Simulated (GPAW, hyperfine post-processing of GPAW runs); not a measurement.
# Reading the 23Na spectrum of NaMnF4

Calculated values: DFT, revPBE+U, plane-wave PAW, GPAW setups, collinear spin, scalar-relativistic (GPAW), contact and point-dipole shifts scaled to 340 K with Θ = 0 K (a pure Curie law); spin-only moments, above the ordering temperature.

```xyz
12
Lattice="5.7360 0.0000 0.0000 0.0000 4.8920 0.0000 -1.7829 0.0000 5.4645" Properties=species:S:1:pos:R:3 pbc="T T T"
Mn    0.0000    0.0000    0.0000
Mn   -0.8915    2.4460    2.7322
Na    1.9765    0.0000    2.7322
Na    2.8680    2.4460    0.0000
F     1.5819    4.1248    0.6240
F     3.2657    1.6688    2.1086
F     2.3712    0.7672    4.8405
F     0.6874    3.2232    3.3559
F     4.6919    3.5726    0.9149
F     0.1518    1.1237    1.8192
F    -0.7388    1.3194    4.5496
F     3.8013    3.7683    3.6453
```

23Na MAS at 11.7 T (131.8 MHz), 20 kHz, 340 K; contact and dipolar shift alone, no orbital or quadrupolar part; lines under 1.5 % of the strongest are left out. Lines of the NMR spectrum (strongest = 100):

| position (ppm) | intensity |
| --- | --- |
| -270.6 | 2.3 |
| -119.0 | 9.1 |
| 32.7 | 42 |
| 184.4 | 100 |
| 336.1 | 79 |
| 487.8 | 51 |
| 639.5 | 14 |
| 791.2 | 37 |
| 942.9 | 42 |
| 1094.6 | 12 |
| 1246.3 | 34 |
| 1398.0 | 29 |
| 1549.7 | 24 |
| 1701.4 | 13 |
| 1853.1 | 5.5 |
| 2004.7 | 1.9 |

Q: Find the isotropic shifts among the lines and assign them to the Na sites.

Sidebands are spaced by 152 ppm (the spinning rate over the resonance of 131.8 MHz). An isotropic line need not be the tallest: it is the area-weighted centre of its own family of sidebands, and the one that stays put when the rate is changed. Isotropic shifts: 640 ppm for atom 3 and the 1 atom equivalent to it (6 Mn through links of 98° (2), 109° (2), 125° (2) and 136° (2)), reduced anisotropy 1175 ppm.

Cost of the run (GPAW, SCF, revPBE+U, spin-polarised, NaMnF4, 12 atoms, k-mesh 4×4×4, cutoff 500 eV): 3 min of wall time on 4 MPI ranks of Arm Neoverse V1, shared host.

[Logs are printed without paths, hosts, clocks, repeated set-up lines and the standing remarks that a program may print on its own settings, such as how far it seeks lower states.]

[Hosts, paths, dates, database ids (printed as entryN), source tags and the programs' standing remarks are cut or masked in the printed files.]
